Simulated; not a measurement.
# Direct or indirect: RbBr (Fm-3m)

```yaml
crystal:
  lattice:
    - [0.00000, 3.42700, 3.42700]
    - [3.42700, 0.00000, 3.42700]
    - [3.42700, 3.42700, 0.00000]
  atoms:
    - { symbol: Rb, position: [0.00000, 0.00000, 0.00000] }
    - { symbol: Br, position: [0.50000, 0.50000, 0.50000] }
```

Method: PBE, independent particles, without spin-orbit coupling, line width 0.15 eV (Gaussian). The band structure gives a fundamental gap of 4.36 eV. The spectrum of vertical transitions near the edge:

| E (eV) | Im ε, E ∥ xyz |
| --- | --- |
| 3.90 | 0.00 |
| 4.02 | 0.00 |
| 4.14 | 0.00 |
| 4.26 | 0.03 |
| 4.38 | 0.13 |
| 4.50 | 0.27 |
| 4.62 | 0.39 |
| 4.74 | 0.48 |
| 4.86 | 0.55 |
| 4.98 | 0.61 |
| 5.10 | 0.66 |
| 5.22 | 0.72 |
| 5.34 | 0.77 |
| 5.46 | 0.82 |
| 5.58 | 0.89 |

(1) Is the gap direct or indirect, and about where do vertical transitions set in?

Results:

(1) Direct: the band path has its least direct gap at the fundamental one, 4.36 eV, and the curves rise from there. Lines are broadened by 0.15 eV, which spreads the edge.

Measured cost of the runs behind these results (PBE, RbBr, 2 atoms, k-mesh 6×6×6, cutoff 420 eV), all on 4 threads of Intel Xeon 6975P-C (Granite Rapids), shared host:

| run | dense mesh | wall time |
| --- | --- | --- |
| SCF and bands | – | 0.54 s |
| SCF and optical response | 8×8×8 | 3.1 s |

[Logs are printed without paths, hosts, clocks, repeated set-up lines and the standing remarks that a program may print on its own settings, such as how far it seeks lower states.]
